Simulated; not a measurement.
**Cl_O in SiO2 (P3_221), charge +1**

Aim: the structure, spin and electronic states of Cl_O in SiO2 (P3_221) with charge +1. The model is a cell of 72 host atoms with 1 O taken out and 1 Cl put in.

Calculated with an electronic-structure code; plane-wave PAW DFT, PBEsol; relaxation and single points of a defect supercell at fixed charge in a uniform background.

**1. Set-up**

The cell holds 72 atoms: 24 Si, 47 O and 1 Cl. Its edges and angles: a = 9.896 Å, b = 9.896 Å, c = 10.882 Å, α = 90.0°, β = 90.0°, γ = 120.0°. It derives from SiO2 (space group P3_221). Nearest the centre at fractional (0.294, 0.427, 0.441): Cl5 at 0.00 Å, Si11 at 1.62 Å, Si21 at 1.62 Å, O17 at 2.63 Å, O7 at 2.64 Å, O25 at 2.64 Å, O27 at 2.65 Å, O4 at 2.67 Å. The cell carries charge +1.

Structure file:

```xyz
72
Lattice="9.8965 0.0000 0.0000 -4.9482 8.5706 0.0000 0.0000 0.0000 10.8825" Properties=species:S:1:pos:R:3 pbc="T T T"
Si   -1.1635    2.0152    1.8137
Si    1.3106    2.2701    0.0000
Si    2.3270    0.0000    3.6275
O    -1.0939    3.1405    2.9817
Cl    0.7926    3.6624    4.7954
O     0.3013    1.7677    1.1679
O     1.3802    1.1448    4.2733
O     2.7754    2.5176    0.6458
O     3.2668    0.6229    2.4595
Si   -1.1635    2.0152    7.2550
Si    1.3106    2.2701    5.4412
Si    2.3270    0.0000    9.0687
O    -1.0939    3.1405    8.4229
O     0.7926    3.6624   10.2367
O     0.3013    1.7677    6.6092
O     1.3802    1.1448    9.7145
O     2.7754    2.5176    6.0870
O     3.2668    0.6229    7.9008
Si   -3.6376    6.3005    1.8137
Si   -1.1635    6.5554    0.0000
Si   -0.1471    4.2853    3.6275
O    -3.5680    7.4258    2.9817
O    -1.6815    7.9477    4.7954
O    -2.1728    6.0530    1.1679
O    -1.0939    5.4301    4.2733
O     0.3013    6.8029    0.6458
O     0.7926    4.9082    2.4595
Si   -3.6376    6.3005    7.2550
Si   -1.1635    6.5554    5.4412
Si   -0.1471    4.2853    9.0687
O    -3.5680    7.4258    8.4229
O    -1.6815    7.9477   10.2367
O    -2.1728    6.0530    6.6092
O    -1.0939    5.4301    9.7145
O     0.3013    6.8029    6.0870
O     0.7926    4.9082    7.9008
Si    3.7848    2.0152    1.8137
Si    6.2589    2.2701    0.0000
Si    7.2752    0.0000    3.6275
O     3.8543    3.1405    2.9817
O     5.7409    3.6624    4.7954
O     5.2495    1.7677    1.1679
O     6.3284    1.1448    4.2733
O     7.7236    2.5176    0.6458
O     8.2150    0.6229    2.4595
Si    3.7848    2.0152    7.2550
Si    6.2589    2.2701    5.4412
Si    7.2752    0.0000    9.0687
O     3.8543    3.1405    8.4229
O     5.7409    3.6624   10.2367
O     5.2495    1.7677    6.6092
O     6.3284    1.1448    9.7145
O     7.7236    2.5176    6.0870
O     8.2150    0.6229    7.9008
Si    1.3106    6.3005    1.8137
Si    3.7848    6.5554    0.0000
Si    4.8011    4.2853    3.6275
O     1.3802    7.4258    2.9817
O     3.2668    7.9477    4.7954
O     2.7754    6.0530    1.1679
O     3.8543    5.4301    4.2733
O     5.2495    6.8029    0.6458
O     5.7409    4.9082    2.4595
Si    1.3106    6.3005    7.2550
Si    3.7848    6.5554    5.4412
Si    4.8011    4.2853    9.0687
O     1.3802    7.4258    8.4229
O     3.2668    7.9477   10.2367
O     2.7754    6.0530    6.6092
O     3.8543    5.4301    9.7145
O     5.2495    6.8029    6.0870
O     5.7409    4.9082    7.9008
```

The host's dielectric constants go in as inputs: (2.49, 2.49, 2.52) for the electrons alone, (4.63, 4.63, 4.85) with the ions, from a response run on this crystal (DFPT, PBEsol) at that run's own cell.

The cell's shortest repeat is 9.9 Å.

**2. Relaxing the atoms, PBEsol**

Each atom starts 0.05 Å or so off its site in a random direction. Forces are taken at one point at (¼, ¼, ¼). The cell holds 1 electron fewer than the neutral one, with a uniform background that keeps it neutral on the whole.

The input, qp1.relax/input.yaml:

```yaml
crystal:
  lattice:
    - [4.94823701, 0.0, 0.0]
    - [-2.4741185, 4.28529895, 0.0]
    - [0.0, 0.0, 5.44124108]
  atoms:
    - { symbol: Si, position: [0.0, 0.47026278, 0.33333333] }
    - { symbol: Si, position: [0.52973722, 0.52973722, 0.0] }
    - { symbol: Si, position: [0.47026278, 0.0, 0.66666667] }
    - { symbol: O, position: [0.14535761, 0.73286517, 0.54798097] }
    - { symbol: O, position: [0.58750755, 0.85464239, 0.8813143] }
    - { symbol: O, position: [0.26713483, 0.41249245, 0.21464764] }
    - { symbol: O, position: [0.41249245, 0.26713483, 0.78535236] }
    - { symbol: O, position: [0.85464239, 0.58750755, 0.1186857] }
    - { symbol: O, position: [0.73286517, 0.14535761, 0.45201903] }
  supercell: [2, 2, 2]
  defects: [{ substitution: { at: 4, symbol: Cl } }]
total_charge: 1
basis:
  ecutwfc: 420
  xc_grid: 2
hamiltonian:
  xc: pbesol
  pseudopotentials: { kind: paw, paw: { folder: soft_1 }, xc_functional: pbe }
kpoints:
  mp_grid: { grid: [1, 1, 1], shift: [0.25, 0.25, 0.25] }
scf:
  occupations: { method: fixed }
  max_iter: 80
output:
  forces: true
  charged_corrections: { epsilon: [2.49, 2.49, 2.52], static_epsilon: [4.63, 4.63, 4.85] }
relax:
  f_tol: 0.02
  max_steps: 80
  random_displacement: { amplitude: 0.05, seed: 6291 }
checkpoint:
  write: "../qp1.relax.run"
  compress: false
  write_wavefunctions: true
  write_every: 100000
```

Launch:

```bash
$ dft run input.yaml --threads 4 --pin off --max-ram 7536MiB --backend cpu --events-out ev --progress --plain --runs-dir out
```

Numbers of over 12 decimals in the logs are rounded to 6 here.

The log of the run:

```text
[... repeated set-up lines and file paths are left out, and long positions are rounded to six places ...]
Engine: dft, aarch64-unknown-linux-gnu
Pseudopotentials: kind: paw
Pseudopotential: Si, paw, valence charge 4, recommended cutoff 420 eV (normal), soft_1/Si.paw
Pseudopotential: O, paw, valence charge 6, recommended cutoff 420 eV (normal), soft_1/O.paw
Pseudopotential: Cl, paw, valence charge 7, recommended cutoff 420 eV (normal), soft_1/Cl.paw
Functional definition: PBEsol
  exchange = pbesol_x
  correlation = pbesol_c
Crystal: 72 atoms, lattice volume = 923.038 Å³
Basis set: ecut = 420 eV, 18049 PW (Γ), exchange–correlation on 144×144×150 points (8 copies of the dense FFT grid, shifted against one another)
Bands: 264, of which v1, the nominal top of the filled ones, is band 192 counted from 1 (191 counted from 0)
Symmetry: 1 space group operations
k-points: 1
Non-local potential: Si, projectors of the file, l = 0: 2, l = 1: 2, l = 2: 1
Non-local potential: O, projectors of the file, l = 0: 2, l = 1: 2, l = 2: 1
Non-local potential: Cl, projectors of the file, l = 0: 2, l = 1: 2, l = 2: 1
PAW form: soft (Blöchl's): semilocal exchange-correlation on the pseudo side does not see the compensation charge
PAW frozen core: Si, regenerated for the run's functional, and the local potential with it (the file was generated under x = pbe(κ = 0.804, μ = 0.219515), c = pbe(β = 0.066725))
PAW frozen core: O, regenerated for the run's functional, and the local potential with it (the file was generated under x = pbe(κ = 0.804, μ = 0.219515), c = pbe(β = 0.066725))
PAW frozen core: Cl, regenerated for the run's functional, and the local potential with it (the file was generated under x = pbe(κ = 0.804, μ = 0.219515), c = pbe(β = 0.066725))
PAW one-centre angular grid: Si, 110 points (default); XC on 64 Gauss nodes
PAW one-centre angular grid: O, 110 points (default); XC on 64 Gauss nodes
PAW one-centre angular grid: Cl, 110 points (default); XC on 64 Gauss nodes
Initial density: superposition of atomic densities (chi_scale 0.1, normalization cell, long waves kept (reshape's long-wave potential 0.11 eV rms))
Initial wavefunctions: pseudopotential atomic-orbital guess
Functional: x = pbesol(κ = 0.804, μ = 0.123457), c = pbesol(β = 0.046)
SCF iter   1: F=—  HF=-42451.264756 eV  |F-HF|=—  |Δ(HF+E_count)|=         —  Δρ=1.27e-1  dr2=1.37e2  ethr=3.10e-3  ⟨swp⟩=7.0  Hψ=1035  notcnv=0  defer=65
preconditioner: auto → Resta (q_TF=auto, 2.357 Å⁻¹)  ε∞=2.8  [insulator: Δε(μ)=7.626 eV  Ē_g=17.828 eV  n_scr=212 (ndim 8)  ℏωp=24.0 eV  f_vac=0.005  ε∞_Penn≈2.8]
SCF iter   2: F=—  HF=-42413.120332 eV  |F-HF|=—  |Δ(HF+E_count)|=    3.81e1  Δρ=4.41e-2  dr2=8.01e0  ethr=3.10e-3  ⟨swp⟩=4.0  Hψ=618  notcnv=0  defer=70
SCF iter   3: F=—  HF=-42412.008721 eV  |F-HF|=—  |Δ(HF+E_count)|=    1.11e0  Δρ=2.12e-2  dr2=2.47e0  ethr=2.09e-3  ⟨swp⟩=2.0  Hψ=274  notcnv=0  defer=70
SCF iter   4: F=—  HF=-42411.858316 eV  |F-HF|=—  |Δ(HF+E_count)|=   1.50e-1  Δρ=2.99e-3  dr2=6.80e-2  ethr=6.42e-4  ⟨swp⟩=4.0  Hψ=347  notcnv=0  defer=70
SCF iter   5: F=—  HF=-42411.878989 eV  |F-HF|=—  |Δ(HF+E_count)|=   2.07e-2  Δρ=1.63e-3  dr2=1.81e-2  ethr=1.77e-5  ⟨swp⟩=4.0  Hψ=469  notcnv=0  defer=70
SCF iter   6: F=—  HF=-42411.887189 eV  |F-HF|=—  |Δ(HF+E_count)|=   8.20e-3  Δρ=5.40e-4  dr2=2.68e-3  ethr=4.72e-6  ⟨swp⟩=3.0  Hψ=392  notcnv=0  defer=70
SCF iter   7: F=—  HF=-42411.888670 eV  |F-HF|=—  |Δ(HF+E_count)|=   1.48e-3  Δρ=2.14e-4  dr2=3.84e-4  ethr=6.97e-7  ⟨swp⟩=3.0  Hψ=392  notcnv=0  defer=70
SCF iter   8: F=—  HF=-42411.888987 eV  |F-HF|=—  |Δ(HF+E_count)|=   3.17e-4  Δρ=9.84e-5  dr2=6.72e-5  ethr=9.99e-8  ⟨swp⟩=2.0  Hψ=388  notcnv=0  defer=70
SCF iter   9: F=-42411.889016 eV  HF=-42411.889013 eV  |F-HF|=2.89e-6  |Δ(HF+E_count)|=   2.63e-5  Δρ=1.46e-5  dr2=1.81e-6  ethr=2.60e-9  ⟨swp⟩=4.0  Hψ=1083  notcnv=0
SCF 1 converged in 9 iterations: F = -42411.889016 eV  dr2 = 1.81e-6
  greatest PAW one-centre occupation: 0.930 electrons in one spin orbital (limit 2), on the Cl atom at site 4 (counted from 0), in its partial waves of l = 0
relax step   1: F+E_penalty+E_count = -42411.88901597 eV  Δ(F+E_penalty+E_count) = +0.000e0 eV  max|allowed force component| = 1.939e1 eV/Å  Δτ_max = 0.0000 Å  (9 SCF iters, dr2 threshold 1.00e-5 eV, accepted)
[... the SCF cycles and remarks between the steps are left out from here to the last step ...]
relax step   2: F+E_penalty+E_count = -42419.60933469 eV  Δ(F+E_penalty+E_count) = -7.720e0 eV  max|allowed force component| = 6.876e0 eV/Å  Δτ_max = 0.1976 Å  (7 SCF iters, dr2 threshold 1.00e-4 eV, accepted)
relax step   3: F+E_penalty+E_count = -42422.24609593 eV  Δ(F+E_penalty+E_count) = -2.637e0 eV  max|allowed force component| = 1.735e0 eV/Å  Δτ_max = 0.1949 Å  (6 SCF iters, dr2 threshold 1.00e-4 eV, accepted)
relax step   4: F+E_penalty+E_count = -42422.76521693 eV  Δ(F+E_penalty+E_count) = -5.191e-1 eV  max|allowed force component| = 5.384e-1 eV/Å  Δτ_max = 0.2000 Å  (5 SCF iters, dr2 threshold 1.00e-4 eV, accepted)
relax step   5: F+E_penalty+E_count = -42422.82757003 eV  Δ(F+E_penalty+E_count) = -6.235e-2 eV  max|allowed force component| = 2.857e-1 eV/Å  Δτ_max = 0.2000 Å  (7 SCF iters, dr2 threshold 1.85e-5 eV, accepted)
relax step   6: F+E_penalty+E_count = -42422.86452254 eV  Δ(F+E_penalty+E_count) = -3.695e-2 eV  max|allowed force component| = 9.197e-2 eV/Å  Δτ_max = 0.0766 Å  (6 SCF iters, dr2 threshold 7.86e-6 eV, accepted)
relax step   7: F+E_penalty+E_count = -42422.86831814 eV  Δ(F+E_penalty+E_count) = -3.796e-3 eV  max|allowed force component| = 2.352e-2 eV/Å  Δτ_max = 0.0277 Å  (6 SCF iters, dr2 threshold 8.76e-7 eV, accepted)
SCF iter   1: F=—  HF=-42422.871404 eV  |F-HF|=—  |Δ(HF+E_count)|=         —  Δρ=8.12e-4  dr2=4.08e-3  ethr=1.08e-5  ⟨swp⟩=6.0  Hψ=527  notcnv=0  defer=70
SCF iter   2: F=—  HF=-42422.870257 eV  |F-HF|=—  |Δ(HF+E_count)|=   1.15e-3  Δρ=4.38e-4  dr2=1.21e-3  ethr=1.06e-6  ⟨swp⟩=3.0  Hψ=431  notcnv=0  defer=70
SCF iter   3: F=—  HF=-42422.869944 eV  |F-HF|=—  |Δ(HF+E_count)|=   3.13e-4  Δρ=1.25e-4  dr2=9.38e-5  ethr=3.16e-7  ⟨swp⟩=2.0  Hψ=372  notcnv=0  defer=70
SCF iter   4: F=—  HF=-42422.869031 eV  |F-HF|=—  |Δ(HF+E_count)|=   9.12e-4  Δρ=3.66e-5  dr2=6.26e-6  ethr=2.44e-8  ⟨swp⟩=2.0  Hψ=390  notcnv=0  defer=66
SCF iter   5: F=—  HF=-42422.869034 eV  |F-HF|=—  |Δ(HF+E_count)|=   2.10e-6  Δρ=9.70e-6  dr2=8.71e-7  ethr=1.63e-9  ⟨swp⟩=2.0  Hψ=352  notcnv=0  defer=66
SCF iter   6: F=—  HF=-42422.869034 eV  |F-HF|=—  |Δ(HF+E_count)|=   7.13e-8  Δρ=4.39e-6  dr2=1.48e-7  ethr=2.27e-10  ⟨swp⟩=2.0  Hψ=390  notcnv=0  defer=66
SCF iter   7: F=-42422.869034 eV  HF=-42422.869034 eV  |F-HF|=1.28e-8  |Δ(HF+E_count)|=   3.06e-8  Δρ=1.65e-6  dr2=2.18e-8  ethr=2.60e-11  ⟨swp⟩=5.0  Hψ=797  notcnv=0
SCF 8 converged in 7 iterations: F = -42422.869034 eV  dr2 = 2.18e-8
relax step   8: F+E_penalty+E_count = -42422.86903371 eV  Δ(F+E_penalty+E_count) = -7.156e-4 eV  max|allowed force component| = 1.022e-2 eV/Å  Δτ_max = 0.0160 Å  (7 SCF iters, accepted)
NSCF: frozen V_eff on 1 k-points
the band table was solved once a step of the walk had ended and its energy, with any forces and stress, was formed, with the checks that follow a solve (1455 applications of the Hamiltonian). They found nothing against the state; [...]
SCF converged after 7 iterations
Free energy (F): -42422.869034 eV
Harris-Foulkes:  -42422.869034 eV  (|F-HF|=1.28e-8)
Internal energy: -42422.869034 eV  (E = F + TS)
E sigma→0 (E₀):  -42422.869034 eV
Fermi energy:    2.401792 eV
--- Per-component energies (eV) ---
  E_band       = -1676.397906
  E_kinetic    = 9261.830862
  E_local      = -23103.014773  (includes V_loc(G=0)·N_el)
  E_nonlocal   = 3036.342102
  E_hartree    = 8409.472144
  E_xc         = -4786.737085
  E_vxc        = -5547.426146  (∫ρ·V_xc dr)
  E_paw        = -20017.355020  (= ΣΔE_a)
  E_vpaw       = -2143.115767  (= ΣTr[D̂ρ^β])
  E_aug_tail   = 0.039302  (compensation charges beyond the density's cutoff)
  E_ewald      = -15225.940987
  E_core_change = 2.494421  (= ΣΔE_core)
  E_smearing   = -0.000000  (= −TS)
  E_closure    = -0.000000  (closes the sum)
  E_deformation_potential = 11.798671  (in the stress; not in F)
  Σ components = -42422.869034   (vs F -42422.869034, Δ=0.00e0)
--- Forces (eV/Å), atoms counted from 1 ---
  atom   1  Si    -0.00114776    -0.00471766    -0.00312767
  atom   2  Si     0.00038615     0.00070224    -0.00170917
  [... 1 atom left out ...]
  atom   4  O     -0.00333218     0.00093390    -0.00088676
  atom   5  Cl     0.00013164     0.01021582    -0.00169600
  [... 1 atom left out ...]
  atom   7  O      0.00252348    -0.00553594    -0.00019807
  [... 3 atoms left out ...]
  atom  11  Si    -0.00377568    -0.00319660     0.00285362
  [... 3 atoms left out ...]
  atom  15  O      0.00521094     0.00242926    -0.00317769
  [... 1 atom left out ...]
  atom  17  O     -0.00708557    -0.00426545    -0.00000613
  [... 3 atoms left out ...]
  atom  21  Si    -0.00648495    -0.00255298     0.00564000
  [... 3 atoms left out ...]
  atom  25  O      0.00185652    -0.00542004    -0.00003744
  [... 1 atom left out ...]
  atom  27  O     -0.00013371     0.00407776    -0.00891520
  [... 8 atoms left out ...]
  atom  36  O      0.00096630     0.00019295     0.00105846
  [... 36 atoms left out ...]
  max |Σ_I F_I| component: 4.78e-6 eV/Å
--- Charged-cell corrections in eV (Makov–Payne, q = +1.000 e, ε = [4.630, 4.630, 4.850]) ---
  F (periodic)     = -42422.869034  (uncorrected; the corrections below are reported, never added to it)
  E_corr1          = +0.446651  (monopole, q²α_M/2ε̄L, of the cell on which ε is isotropic)
  F Makov-Payne    = -42422.422382  (F + E_corr1; no measured alignment; for a localised charge, not one spread in a band: unchecked)
  no potential alignment in this run, which stands beside a crystal: run the host's input off dft write-host-input, and read the two finished runs by dft place-levels (neither reads a slab, a wire or a sheet, whose cell leaves a vacuum)
--- Band table (eV) ---
  k-point 0: bands = ["-16.8022", "-16.7012", "-16.5466", "-16.4660", [... 256 left out ...] "13.9916", "14.0470", "14.0916", "14.1154"]
--- Relaxed structure (8 steps of the walk, 8 accepted, 0 SCFs on fresh bases) ---
  F+E_penalty+E_count = -42422.86903371 eV   max|allowed force component| = 1.022e-2 eV/Å
  atoms:
    - { symbol: Si, position: [-0.001216, 0.231701, 0.163917] }
    - { symbol: Si, position: [0.268477, 0.271192, -0.001715] }
    [... 1 atom left out ...]
    - { symbol: O, position: [0.070003, 0.361137, 0.276617] }
    - { symbol: Cl, position: [0.354415, 0.468462, 0.447413] }
    [... 1 atom left out ...]
    - { symbol: O, position: [0.196661, 0.127734, 0.390538] }
    [... 3 atoms left out ...]
    - { symbol: Si, position: [0.260548, 0.233131, 0.511091] }
    [... 3 atoms left out ...]
    - { symbol: O, position: [0.133407, 0.203249, 0.612391] }
    [... 1 atom left out ...]
    - { symbol: O, position: [0.422737, 0.260453, 0.562674] }
    [... 3 atoms left out ...]
    - { symbol: Si, position: [0.223138, 0.519246, 0.312092] }
    [... 3 atoms left out ...]
    - { symbol: O, position: [0.196634, 0.640296, 0.389831] }
    [... 1 atom left out ...]
    - { symbol: O, position: [0.353611, 0.583807, 0.207919] }
    [... 8 atoms left out ...]
    - { symbol: O, position: [0.367534, 0.576590, 0.725136] }
    [... 36 atoms left out ...]
```

Run time: 99 s. Hardware: 4 threads of Arm Neoverse V1, shared host; peak memory 1.6 GiB; 6.2 min of CPU time.

Relaxation path:

| step | energy less that of the first step (eV) | largest force component (eV/Å) |
| --- | --- | --- |
| 1 | 0.0000 | 19.3942 |
| 2 | -7.7203 | 6.8762 |
| 3 | -10.3571 | 1.7354 |
| 4 | -10.8762 | 0.5384 |
| 5 | -10.9386 | 0.2857 |
| 6 | -10.9755 | 0.0920 |
| 7 | -10.9793 | 0.0235 |
| 8 | -10.9800 | 0.0102 |

The atoms that moved most (Å, from the sites as typed, ahead of the random displacement, the mean shift of all atoms taken out):

| atom | dx | dy | dz | length |
| --- | --- | --- | --- | --- |
| Cl5 | 0.393 | 0.347 | 0.074 | 0.529 |
| Si21 | -0.218 | 0.160 | -0.231 | 0.355 |
| Si11 | 0.110 | -0.277 | 0.121 | 0.322 |
| O17 | 0.115 | -0.291 | 0.036 | 0.315 |
| O27 | -0.186 | 0.090 | -0.197 | 0.285 |
| O32 | -0.182 | -0.005 | 0.141 | 0.230 |
| O18 | 0.135 | -0.104 | 0.135 | 0.217 |
| Si46 | 0.141 | -0.134 | 0.092 | 0.215 |

The largest force component ends at 0.0102 eV/Å, within the tolerance of 0.02 eV/Å. The energy fell by 10.98 eV, counted from the randomly displaced start.

Neighbours of Cl5 at the end:

| atom | distance (Å) |
| --- | --- |
| Si11 | 2.146 |
| Si21 | 2.182 |
| O17 | 2.768 |
| O27 | 2.847 |
| O25 | 2.894 |
| O7 | 2.988 |
| O15 | 3.026 |
| O4 | 3.085 |
| O61 | 3.092 |
| O69 | 3.124 |
| O35 | 3.144 |

(Part 1 of 3 ends here.)

[Logs are printed without paths, hosts, clocks, repeated set-up lines and the standing remarks that a program may print on its own settings, such as how far it seeks lower states.]

[Hosts, paths, dates, database ids (printed as entryN), source tags and the programs' standing remarks are cut or masked in the printed files.]

[A defect's name tells the site on which it was built; relaxed atoms can leave that site.]

[For some hosts the program warned that the k-mesh of the response run may be too coarse for force constants and the static dielectric constant; such warnings are not shown here.]
